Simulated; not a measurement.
# The vacancy V_S in MgS (Fm-3m) at charge +2, part 2 of 2

How does the lattice of MgS (Fm-3m) respond to V_S at charge +2, and which states lie at the filling edge? The model is a cell of 54 host atoms with 1 S taken out.

Plane-wave PAW DFT, PBEsol; relaxation and single points of a defect supercell at fixed charge in a uniform background.

So far: Starting point; Geometry, PBEsol.

## 3. Single point

Level of this step: plane-wave PAW DFT, PBEsol; single point of a charged defect supercell on the structure relaxed with PBEsol.

The relaxed structure is kept and the sampling changed to a 2×2×2 shifted mesh. This run also reports how far each state near the gap is spread.

The sampling is now a 2×2×2 shifted mesh.

Contents of qp2.point/input.yaml:

```yaml
crystal:
  checkpoint: "../qp2.relax.run"
  host: checkpoint
total_charge: 2
basis:
  ecutwfc: 420
  xc_grid: 2
hamiltonian:
  xc: pbesol
kpoints:
  mp_grid: { grid: [2, 2, 2], shift: [0.5, 0.5, 0.5] }
scf:
  occupations: { method: fermi_dirac, width: 0.01 }
  max_iter: 100
output:
  forces: true
  eigenvalues: true
  charged_corrections:
    epsilon: 5.53
    static_epsilon: 14.81
    defect_position: [0.5, 0.5, 0.5]
  eigenstates: { localisation: true }
  populations: true
  band_densities: [{ bands: [v1, v1] }, { bands: [c1, c1] }]
  write_density: true
  write_potential: true
  volumetric_format: npy
  elf: true
checkpoint:
  read: "../qp2.relax.run"
  write: "../qp2.point.run"
  compress: false
  write_wavefunctions: false
  write_every: 100000
```

Started as:

```sh
dft run input.yaml --threads 4 --pin off --max-ram 7536MiB --backend cpu --events-out ev --progress --plain --runs-dir out
```

Numbers of over 12 decimals in the logs are rounded to 6 here.

Log:

```text
[...]
crystal.checkpoint: the structure is that of <dir>, a `relax` run, at its step 5: its result, under pbesol at a charge of 2 e; 53 atoms read, 0 with a starting moment; crystal.structure_sha256 for this input is
[...]
Crystal: 53 atoms, lattice volume = 939.229 Å³
Basis set: ecut = 420 eV, 18197 PW (Γ), exchange–correlation on 150×150×150 points (8 copies of the dense FFT grid, shifted against one another)
Bands: 265, of which v1, the nominal top of the filled ones, is band 212 counted from 1 (211 counted from 0)
Symmetry: 1 space group operations
[...]
k-points: 4 of 8 (time reversal used)
[...]
Stability of the state it starts from, as read at its close in the unpolarized treatment: not read negative (Ritz values of 1 − χ₀K, real part plus size of imaginary part, from 1.0 to 1.2, by its mixing steps under no symmetry)
[...]
iter 1 solved again at ethr=2.03e-5 eV; its pass at ethr=3.10e-3 eV (dr2=8.61e-2 eV) is discarded
[...]
SCF iter   7: F=-74724.855497 eV  HF=-74724.855497 eV  |F-HF|=2.05e-8  |Δ(HF+E_count)|=   6.11e-7  Δρ=1.17e-6  dr2=3.01e-8  ethr=2.36e-11  ⟨swp⟩=19.5  Hψ=9074  notcnv=0
SCF 1 converged in 7 iterations: F = -74724.855497 eV  dr2 = 3.01e-8
[...]
SCF converged after 7 iterations
Free energy (F): -74724.855497 eV
[...]
Internal energy: -74724.855497 eV  (E = F + TS)
E sigma→0 (E₀):  -74724.855497 eV
Fermi energy:    7.235972 eV
[...]
--- Forces (eV/Å), atoms counted from 1 ---
  atom   1  Mg     0.00096301    -0.00138762    -0.00051134
  atom   2  S     -0.00594317    -0.00596796    -0.00539383
  [... 19 atoms left out ...]
  atom  22  S     -0.02348672    -0.00160502    -0.02515897
  [... 5 atoms left out ...]
  atom  28  Mg     0.00613123     0.00698116     0.01613533
  atom  29  S      0.02207749     0.02360081     0.00205858
  [... 2 atoms left out ...]
  atom  32  Mg     0.00632998     0.01552286     0.00756730
  atom  33  S      0.02471293     0.00238535     0.02034621
  atom  34  Mg    -0.01595817    -0.00703009    -0.00717166
  [... 9 atoms left out ...]
  atom  44  Mg     0.01518584     0.00664587     0.00695364
  atom  45  S      0.00227798     0.02319931     0.02465142
  atom  46  Mg    -0.00600724    -0.01616241    -0.00788461
  [... 3 atoms left out ...]
  atom  50  Mg    -0.00771169    -0.00711219    -0.01565650
  [... 3 atoms left out ...]
  max |Σ_I F_I| component: 6.06e-7 eV/Å
--- Charged-cell corrections in eV (Makov–Payne, q = +2.000 e, ε = 5.530 of the electrons, 14.810 with the ions) ---
[...]
E_corr1          = +1.535934  (monopole, q²α_M/2εL)
  F Makov-Payne    = n/a  (the rows are of the electrons' constant alone; dft place-levels tells what screens the charge)
[...]
--- Band table (eV) ---
[...]
[... further k-points left out ...]
--- Löwdin populations: 53 sites ---
  site symbol       q [e]
     0     Mg      8.5380
     1      S      7.2670
  [... 19 atoms left out ...]
    21      S      7.2593
  [... 5 atoms left out ...]
    27     Mg      8.5676
    28      S      7.2593
  [... 2 atoms left out ...]
    31     Mg      8.5676
    32      S      7.2594
    33     Mg      8.5676
  [... 9 atoms left out ...]
    43     Mg      8.5676
    44      S      7.2594
    45     Mg      8.5676
  [... 3 atoms left out ...]
    49     Mg      8.5676
  [... 3 atoms left out ...]
  spilling = 0.009432 (of n_electrons = 424.000000)
--- Band densities, each state counted as filled ---
  window                                       electrons  max residual (eV)  cut levels
  bands: [v1, v1]                               2.000000             2.0e-9           1
  bands: [c1, c1]                               2.000000             9.0e-5           0
```

The job ended after 67 s (4 threads of Arm Neoverse V2, shared host; peak memory 4.3 GiB).

The column dr2 measures how far the density is from self-consistency, as an energy; F and HF (Harris–Foulkes) agree once it is small.

Under PBEsol at a 2×2×2 shifted mesh the largest force component on this structure is 0.03 eV/Å.

States next to the filling edge at the first k-point, on the run's own zero (eigenstates.tsv). The participation number counts the atoms that a state is spread over, of 53; bands count from 0.

```csv
spin,band,energy (eV),occupation,participation,largest share on,share
both,206,5.819,2.00,24.2,S35,0.07
both,207,5.832,2.00,28.3,S12,0.05
both,208,5.926,2.00,31.6,S53,0.05
both,209,5.926,2.00,31.6,S53,0.05
both,210,6.179,2.00,29.6,S4,0.05
both,211,6.180,2.00,29.6,S20,0.05
both,212,8.286,0.00,16.4,Mg32,0.09
both,213,9.934,0.00,37.6,Mg1,0.05
both,214,9.952,0.00,36.6,Mg23,0.06
both,215,9.952,0.00,36.6,Mg30,0.06
both,216,10.165,0.00,35.6,Mg52,0.06
```

Under PBEsol at the first k-point of a 2×2×2 shifted mesh, the highest filled state is spread over 30 of 53 atoms, and the lowest empty one, 2.11 eV above it, is spread over 16 of 53 atoms.

Valence electrons by atom (Löwdin), nearest atoms first, with the excess over far atoms of the same element, which can also hold differences between inequivalent host sites (the log counts sites from 0):

```csv
atom,distance from the centre (Å),electrons,excess
Mg34,2.84,8.568,0.012
Mg46,2.84,8.568,0.012
Mg50,2.84,8.568,0.012
Mg32,2.84,8.568,0.012
Mg28,2.84,8.568,0.012
Mg44,2.84,8.568,0.012
S29,3.58,7.259,-0.013
S33,3.58,7.259,-0.013
```

Smooth density of the highest filled band in the ac plane at fractional y = 0.500, through the centre, with atoms of S within 0.45 Å of it.

Ten even steps from '0' (0.00 × 1e-2 Å⁻³) to '9' (1.42 × 1e-2 Å⁻³), each cell a mean:
```
0000000000000000000000111000000
0012211000013420000001255310000
0023443100014872000000279731000
0024303310003771131000146203200
0013422420000220495200012238620
0001234431000001486300000258741
0000011221000000133200000013321
0000000000000000000000000000000
0011100000000000000000111000000
0136520000000000000000256310000
0137952000000000000000269720000
0012300100000000000000023101000
0000126630000000000000001256310
0000148951000000000000000379620
0000012331000000000000000023320
0000000000000000000000000000100
0111000000001100000000110000000
0245410000013541000000133210000
0259842100014983110000244442100
0036402310002550142000134014200
0002227731000111496200013424310
0000147851000000366310001233210
0000012331000000012100000011100
0000000000000000000000000000000
```
Columns run along a (11.0 Å), rows up along c (11.0 Å). Atoms in or near the plane, at fractional coordinates: S at (0.17, 0.17), S at (0.17, 0.50), S at (0.17, 0.83), S at (0.50, 0.17), S at (0.50, 0.83), S at (0.83, 0.17), S at (0.83, 0.50), S at (0.83, 0.83).

Smooth density of the lowest empty band in the ac plane at fractional y = 0.500, through the centre, with atoms of S within 0.45 Å of it.

Values in Å⁻³, 13 rows by 16 columns, each cell a mean:
```
0.006 0.008 0.003 0.000 0.001 0.000 0.002 0.008 0.007 0.003 0.001 0.000 0.000 0.000 0.001 0.003
0.003 0.011 0.009 0.002 0.002 0.001 0.002 0.007 0.012 0.003 0.001 0.000 0.000 0.000 0.000 0.001
0.000 0.001 0.004 0.009 0.004 0.001 0.002 0.006 0.006 0.003 0.000 0.000 0.000 0.000 0.000 0.000
0.000 0.001 0.002 0.003 0.002 0.006 0.009 0.006 0.004 0.003 0.001 0.001 0.000 0.000 0.000 0.000
0.001 0.001 0.002 0.001 0.006 0.019 0.029 0.029 0.020 0.007 0.001 0.001 0.001 0.000 0.001 0.001
0.005 0.005 0.004 0.004 0.006 0.024 0.041 0.047 0.043 0.028 0.010 0.002 0.006 0.003 0.006 0.004
0.006 0.012 0.008 0.007 0.003 0.015 0.036 0.049 0.052 0.043 0.024 0.006 0.007 0.005 0.013 0.008
0.003 0.004 0.003 0.003 0.003 0.004 0.018 0.035 0.044 0.042 0.029 0.011 0.002 0.004 0.003 0.003
0.001 0.001 0.000 0.000 0.001 0.001 0.003 0.011 0.021 0.025 0.019 0.008 0.001 0.001 0.001 0.000
0.000 0.000 0.000 0.000 0.000 0.001 0.003 0.005 0.004 0.005 0.004 0.002 0.005 0.004 0.001 0.000
0.000 0.000 0.000 0.001 0.000 0.000 0.001 0.005 0.006 0.004 0.001 0.002 0.008 0.004 0.003 0.000
0.001 0.000 0.000 0.000 0.000 0.001 0.002 0.010 0.012 0.002 0.001 0.001 0.002 0.005 0.015 0.006
0.004 0.002 0.000 0.000 0.000 0.001 0.003 0.006 0.007 0.003 0.000 0.000 0.000 0.001 0.005 0.006
```
Columns run along a (11.0 Å), rows up along c (11.0 Å). Atoms in or near the plane, at fractional coordinates: S at (0.17, 0.17), S at (0.17, 0.50), S at (0.17, 0.83), S at (0.50, 0.17), S at (0.50, 0.83), S at (0.83, 0.17), S at (0.83, 0.50), S at (0.83, 0.83).

ELF in the ac plane at fractional y = 0.500, through the centre, with atoms of S within 0.45 Å of it. It is the smooth field of the valence electrons, not physical close to the nuclei.

Ten even steps from '_' (0.01) to '@' (0.85), each cell a mean:
```
::==****++--::........--++****==::....__..--**####++--....__..
--##@@@@@@@@##==..__::**@@@@@@@@##==..__::++%%@@@@@@%%**--....
--##@@@@%%%%@@%%++..::##@@@@%%%%@@@@++::..++@@@@%%##%%@@##--..
::**@@@@==..++@@%%==..++@@@@++..++@@@@++..--%%@@##..::%%@@##::
..--##@@%%----%%@@##::::**@@%%--::%%@@%%--..++%%@@**--**@@@@++
::..--##@@@@%%@@@@%%==..--##@@@@%%@@@@%%++....++%%@@@@@@@@@@##
::__..::++%%@@@@@@%%**::..--##@@@@@@@@##==..__..--**%%@@@@%%++
....::::..::==++****++::__..--++**##**--......::....::==++==::
::==**##**==::..::::::..______..::::::....--++####++--........
--##@@@@@@@@##++::..__________________..::**%%@@@@@@%%++::__..
--##@@@@####@@@@##--..________________..==##@@@@%%##@@@@##--..
..**@@@@==..==@@@@##==..______________..--##@@@@**..--%%@@**::
..--##@@%%====%%@@%%**::________________..==##@@@@++--##@@%%++
::..--##@@@@@@@@@@%%++::__________________..--**%%@@@@@@@@@@**
..____::==##%%@@%%**--........__________........--**%%@@@@##==
....::::..::--====--....::====--::____..--====--::..::==++==::
::++####**==::........==**%%%%##**--....==##%%%%##++--........
==%%@@@@@@@@##==..__::**@@@@@@@@@@##--..--##@@@@@@@@%%**--....
==%%@@@@##%%@@%%++..::**@@@@##**%%@@##::::**@@@@##**%%@@##--..
::**@@@@--..**@@%%==..==%%@@++__--%%@@**::--%%@@**..::%%@@##::
..--##@@##--==@@@@##::::++@@@@**==%%@@%%==..++%%@@**==##@@@@++
::..--##@@@@@@@@@@%%==..::++%%@@@@@@@@%%++....++%%@@@@@@@@@@**
..__..::++##@@@@%%**--..__..--**%%@@%%##==..__..--**%%%%%%##==
..........::--++==--............::====--......::....::--==--::
```
Columns run along a (11.0 Å), rows up along c (11.0 Å). Atoms in or near the plane, at fractional coordinates: S at (0.17, 0.17), S at (0.17, 0.50), S at (0.17, 0.83), S at (0.50, 0.17), S at (0.50, 0.83), S at (0.83, 0.17), S at (0.83, 0.50), S at (0.83, 0.83).

From the caveats of place-levels on the PBEsol run of this state at a 2×2×2 shifted mesh, each cut to its opening words:

- charge +2: it parts from the run that its charge is read beside by 2 carriers, of which the mean alone is read, by its potential at epsilon 5.53, taken for that of held [...]
- charge +2: its alignment with the host at atomic sites is doubtful: the cell is too small to show whether the defect's potential has decayed: take a larger one

## 4. Summary of results

```json
{
  "charge": "+2",
  "total moment": "none, the run has no spin polarisation",
  "energy gained in the first finished relaxation of this state as set up": "1.72 eV, from the randomly displaced start",
  "largest displacement from the ideal sites": "0.25 Å",
  "atoms nearest to the centre": "Mg 2.84, Mg 2.84, Mg 2.84, Mg 2.84, Mg 2.84, Mg 2.84 Å",
  "correction by place-levels, image charge and alignment (PBEsol)": "0.13 eV",
  "highest filled state at the first k-point": "spread over 30 of 53 atoms",
  "lowest empty state at the first k-point": "2.11 eV above it, spread over 16 of 53 atoms"
}
```

What this shows: At charge +2 the cell relaxes by 1.72 eV from its start (a figure that depends in part on that start) in its first finished relaxation; after the last one (PBEsol) atoms stand up to 0.25 Å from the ideal sites; at the first k-point the highest filled state is spread over 30 of 53 atoms and the lowest empty one lies 2.11 eV above it. place-levels (PBEsol) holds charge +2 at 0 μB, and puts (+2/+1) at 1.37 eV above the valence top, with a gap of 2.73 eV. The energy fell by 1.715 eV from the randomly displaced start; against the sites as typed, Mg50 ends farthest off, by 0.25 Å, once the mean shift is taken out. Against a neutral run at the same places, place-levels reads the difference in charge as narrow (1.32 Å where it is widest against the cell, wide from 1.55 Å); the carrier so read can be that of either run. What this leaves open: PBEsol makes the gap too small and tends to spread out bound carriers.

[Logs are printed without paths, hosts, clocks, repeated set-up lines and the standing remarks that a program may print on its own settings, such as how far it seeks lower states.]

[Hosts, paths, dates, database ids (printed as entryN), source tags and the programs' standing remarks are cut or masked in the printed files.]

[A defect's name tells the site on which it was built; relaxed atoms can leave that site.]

[For some hosts the program warned that the k-mesh of the response run may be too coarse for force constants and the static dielectric constant; such warnings are not shown here.]
